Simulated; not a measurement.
# Se_P in InP (F-43m), charge −1

One charge state (−1) of a substitutional impurity in InP (F-43m), run in a cell of 54 host atoms with 1 P taken out and 1 Se put in.

Program: an electronic-structure code. Level of theory: plane-wave PAW DFT, r2SCAN and HSE06; relaxation and single points of a defect supercell at fixed charge in a uniform background. Results are calculated unless marked as measured.

Report form: the programs' logs are mostly left out.

In doubt: the hybrid run may have settled on a false gap or state (step 4), so the values of those runs are not to be relied on.

## Step 1: The structure

The cell holds 54 atoms: 27 In, 26 P and 1 Se. Its edges and angles: a = 12.532 Å, b = 12.532 Å, c = 12.532 Å, α = 60.0°, β = 60.0°, γ = 60.0°. It derives from InP (space group F-43m). Nearest the centre at fractional (0.417, 0.417, 0.417): Se28 at 0.00 Å, In29 at 2.56 Å, In45 at 2.56 Å, In33 at 2.56 Å, In27 at 2.56 Å, P46 at 4.18 Å, P34 at 4.18 Å, P30 at 4.18 Å. The cell carries charge −1.

Coordinates:

```xyz
54
Lattice="0.0000 8.8613 8.8613 8.8613 0.0000 8.8613 8.8613 8.8613 0.0000" Properties=species:S:1:pos:R:3 pbc="T T T"
In    0.0000    0.0000    0.0000
P     1.4768    1.4768    1.4768
In    2.9537    2.9537    0.0000
P     4.4307    4.4307    1.4768
In    5.9076    5.9076    0.0000
P     7.3844    7.3844    1.4768
In    2.9537    0.0000    2.9537
P     4.4307    1.4768    4.4307
In    5.9075    2.9537    2.9537
P     7.3845    4.4307    4.4307
In    8.8613    5.9076    2.9537
P    10.3383    7.3844    4.4307
In    5.9076    0.0000    5.9076
P     7.3844    1.4768    7.3844
In    8.8613    2.9537    5.9076
P    10.3383    4.4307    7.3844
In   11.8152    5.9076    5.9076
P    13.2920    7.3844    7.3844
In    0.0000    2.9537    2.9537
P     1.4768    4.4307    4.4307
In    2.9537    5.9075    2.9537
P     4.4307    7.3845    4.4307
In    5.9076    8.8613    2.9537
P     7.3844   10.3383    4.4307
In    2.9537    2.9537    5.9075
P     4.4307    4.4307    7.3845
In    5.9075    5.9075    5.9075
Se    7.3845    7.3845    7.3845
In    8.8613    8.8613    5.9075
P    10.3383   10.3383    7.3845
In    5.9076    2.9537    8.8613
P     7.3844    4.4307   10.3383
In    8.8613    5.9075    8.8613
P    10.3383    7.3845   10.3383
In   11.8152    8.8613    8.8613
P    13.2920   10.3383   10.3383
In    0.0000    5.9076    5.9076
P     1.4768    7.3844    7.3844
In    2.9537    8.8613    5.9076
P     4.4307   10.3383    7.3844
In    5.9076   11.8152    5.9076
P     7.3844   13.2920    7.3844
In    2.9537    5.9076    8.8613
P     4.4307    7.3844   10.3383
In    5.9075    8.8613    8.8613
P     7.3845   10.3383   10.3383
In    8.8613   11.8152    8.8613
P    10.3383   13.2920   10.3383
In    5.9076    5.9076   11.8152
P     7.3844    7.3844   13.2920
In    8.8613    8.8613   11.8152
P    10.3383   10.3383   13.2920
In   11.8152   11.8152   11.8152
P    13.2920   13.2920   13.2920
```

Known beforehand: the electronic dielectric constant, 11.88, and the static one, 14.87, computed on the host (DFPT, PBEsol).

The cell's shortest repeat is 12.5 Å.

## Step 2: Relaxation, r2SCAN

Each atom starts 0.05 Å or so off its site in a random direction: a symmetric start keeps its symmetry, and would miss off-centre moves and Jahn–Teller distortions. Forces are taken on a 2×2×2 shifted mesh. The cell holds 1 electron more than the neutral one, with a uniform background that keeps it neutral on the whole.

Contents of qm1.relax/input.yaml:

```yaml
crystal:
  lattice:
    - [0.0, 2.95377733, 2.95377733]
    - [2.95377733, 0.0, 2.95377733]
    - [2.95377733, 2.95377733, 0.0]
  atoms:
    - { symbol: In, position: [0.0, 0.0, 0.0] }
    - { symbol: P, position: [0.25, 0.25, 0.25] }
  supercell: [3, 3, 3]
  defects: [{ substitution: { at: 27, symbol: Se } }]
total_charge: -1
basis:
  ecutwfc: 500
  xc_grid: 2
hamiltonian:
  xc: r2scan
  pseudopotentials: { kind: paw, paw: { folder: soft_1 } }
kpoints:
  mp_grid: { grid: [2, 2, 2], shift: [0.5, 0.5, 0.5] }
scf:
  occupations: { method: fixed }
  max_iter: 100
output:
  forces: true
  charged_corrections:
    epsilon: 11.88
    static_epsilon: 14.87
    defect_position: [0.416667, 0.416667, 0.416667]
relax:
  f_tol: 0.02
  max_steps: 60
  random_displacement: { amplitude: 0.05, seed: 5612 }
checkpoint:
  write: "../qm1.relax.run"
  compress: false
  write_wavefunctions: true
  write_every: 100000
```

Launch:

```bash
$ dft run input.yaml --threads 32 --pin off --max-ram 84787MiB --backend cuda --events-out ev --progress --plain --runs-dir out --max-vram 78GiB
```

Run time: 13 s. Hardware: 1 × NVIDIA GB200 with 32 threads of Arm Neoverse V2, shared host; peak memory 3.6 GiB.

The steps of the relaxation:

```
step  energy less that of the first step (eV)  largest force component (eV/Å)
   1                                   0.0000                          1.1608
   2                                  -0.8276                          0.3754
   3                                  -0.9471                          0.0314
   4                                  -0.9475                          0.0222
   5                                  -0.9481                          0.0056
```

The atoms that moved most (Å, from the sites as typed, ahead of the random displacement, the mean shift of all atoms taken out):

```
atom      dx      dy      dz  length
In33   0.086  -0.089   0.086   0.150
In45  -0.088   0.085   0.083   0.148
In29   0.084   0.083  -0.087   0.146
In27  -0.073  -0.072  -0.071   0.125
 P32  -0.009  -0.014   0.015   0.022
 P40  -0.014   0.014  -0.010   0.022
 P16   0.014  -0.014  -0.009   0.022
 P12   0.014  -0.009  -0.014   0.022
```

The largest force component ends at 0.0057 eV/Å, within the tolerance of 0.02 eV/Å. The energy fell by 0.95 eV, counted from the randomly displaced start.

Neighbours of Se28 at the end:

```
atom  distance (Å)
In29         2.700
In45         2.700
In27         2.700
In33         2.702
 P46         4.178
 P34         4.179
 P30         4.179
 P44         4.196
 P32         4.197
 P16         4.197
 P40         4.197
 P24         4.198
 P12         4.198
 P10         4.204
 P26         4.204
 P22         4.205
```

## Step 3: Single point on the relaxed structure

This run also reports how far each state near the gap is spread.

Contents of qm1.semi/input.yaml:

```yaml
crystal:
  checkpoint: "../qm1.relax.run"
  host: checkpoint
total_charge: -1
basis:
  ecutwfc: 500
  xc_grid: 2
hamiltonian:
  xc: r2scan
  pseudopotentials: { kind: paw, paw: { folder: soft_1 } }
kpoints:
  mp_grid: { grid: [2, 2, 2], shift: [0.5, 0.5, 0.5] }
scf:
  occupations: { method: fixed }
  max_iter: 100
output:
  forces: true
  charged_corrections:
    epsilon: 11.88
    static_epsilon: 14.87
    defect_position: [0.416667, 0.416667, 0.416667]
  eigenvalues: true
  eigenstates: { localisation: true }
checkpoint:
  read: "../qm1.relax.run"
  write: "../qm1.semi.run"
  compress: false
  write_wavefunctions: false
  write_every: 100000
```

It took 3.5 s on 1 × NVIDIA GB200 with 32 threads; peak memory 2.3 GiB; 33 s of CPU time.

From eigenstates.tsv, first k-point; energies on the run's zero. The participation number counts the atoms that a state is spread over, of 54; bands count from 0.

```
spin  band  energy (eV)  occupation  participation  largest share on  share
both   243        5.811        2.00           36.2               P16   0.04
both   244        6.014        2.00           40.6                P2   0.04
both   245        6.014        2.00           40.6                P2   0.04
both   246        6.474        2.00           38.5               P42   0.04
both   247        6.474        2.00           38.5               P50   0.04
both   248        8.157        2.00           48.1              Se28   0.04
both   249        8.384        0.00           51.8              In27   0.03
both   250        8.629        0.00           48.3              In29   0.03
both   251        8.782        0.00           37.4              In27   0.06
both   252        8.927        0.00           48.3              In13   0.03
both   253        8.928        0.00           48.4               In5   0.03
```

## Step 4: Single point on the relaxed structure, HSE06

Exact exchange opens the gap and lessens the self-interaction that spreads bound carriers; this run is a single point, since a relaxation would cost many times more. This run also reports how far each state near the gap is spread.

qm1.hybm/input.yaml, as its differences from qm1.semi/input.yaml of step 3:

```diff
@@ -5,6 +5,6 @@
 basis:
-  ecutwfc: 500
+  ecutwfc: 420
   xc_grid: 2
 hamiltonian:
-  xc: r2scan
+  xc: hse06
   pseudopotentials: { kind: paw, paw: { folder: soft_1 } }
@@ -24,4 +24,3 @@
 checkpoint:
-  read: "../qm1.relax.run"
-  write: "../qm1.semi.run"
+  write: "../qm1.hybm.run"
   compress: false
```

Run time: 29 s. Hardware: 1 × NVIDIA GB200 with 32 threads; peak memory 4.7 GiB.

Under HSE06 at a 2×2×2 shifted mesh the largest force component on this structure is 0.01 eV/Å.

From the caveats of place-levels on the HSE06 run of this state at a 2×2×2 shifted mesh, each cut to its opening words:

- charge −1: how wide its charge is, is not read beside other atoms or cores, and a band state would take no correction
- charge −1: a band-filling correction moves a carrier to the host's band edge, which changes its energy by -1.853 eV
- charge −1: filled levels lie above empty ones at the fixed electron count
- charge −1: flagged: frontier gap under zero transfer term shift

## Step 5: What came out

```
charge                                                                 : −1
total moment                                                           : none, the run has no spin polarisation
energy gained in the first finished relaxation of this state as set up : 0.95 eV, from the randomly displaced start
largest displacement from the ideal sites (r2SCAN)                     : 0.15 Å
neighbours of Se28 (r2SCAN)                                            : In 2.70, In 2.70, In 2.70, In 2.70, P 4.18, P 4.18, P 4.18, P 4.20, P 4.20, P 4.20, P 4.20, P 4.20, P 4.20, P 4.20 Å
move of Se28 off its site                                              : 0.02 Å
states at the filling edge (r2SCAN, 2×2×2 shifted mesh)                : highest filled above lowest empty
states at the filling edge (HSE06, 2×2×2 shifted mesh)                 : highest filled above lowest empty
```

At charge −1 the cell relaxes by 0.95 eV from its start (a figure that depends in part on that start) in its first finished relaxation; after the last one (r2SCAN) atoms stand up to 0.15 Å from the ideal sites. place-levels (HSE06) holds charge −1 at 0 μB, and puts (0/−1) at 1.35 eV (with band filling) (no change of the lowest state) above the valence top, with a gap of 1.34 eV. The energy fell by 0.948 eV from the randomly displaced start; against the sites as typed, In33 ends farthest off, by 0.15 Å, once the mean shift is taken out. Under r2SCAN at a 2×2×2 shifted mesh, the highest filled level lies above the lowest empty one, over k-points or spin channels, which fixed occupations don't describe. Under r2SCAN at a 2×2×2 shifted mesh, the place-levels run that reads this state adds a band-filling term of -1.85 eV, which it does where it finds carriers beyond a band edge of the host. Under HSE06 at a 2×2×2 shifted mesh, the highest filled level lies above the lowest empty one, over k-points or spin channels, which fixed occupations don't describe. Under HSE06 at a 2×2×2 shifted mesh, the place-levels run that reads this state adds a band-filling term of -1.85 eV, which it does where it finds carriers beyond a band edge of the host. Keep in mind (r2SCAN results): r2SCAN makes the gap too small and tends to spread out bound carriers; spin–orbit coupling, which can matter with heavy atoms, is left out.

[Logs are printed without paths, hosts, clocks, repeated set-up lines and the standing remarks that a program may print on its own settings, such as how far it seeks lower states.]

[Hosts, paths, dates, database ids (printed as entryN), source tags and the programs' standing remarks are cut or masked in the printed files.]

[A defect's name tells the site on which it was built; relaxed atoms can leave that site.]

[For some hosts the program warned that the k-mesh of the response run may be too coarse for force constants and the static dielectric constant; such warnings are not shown here.]
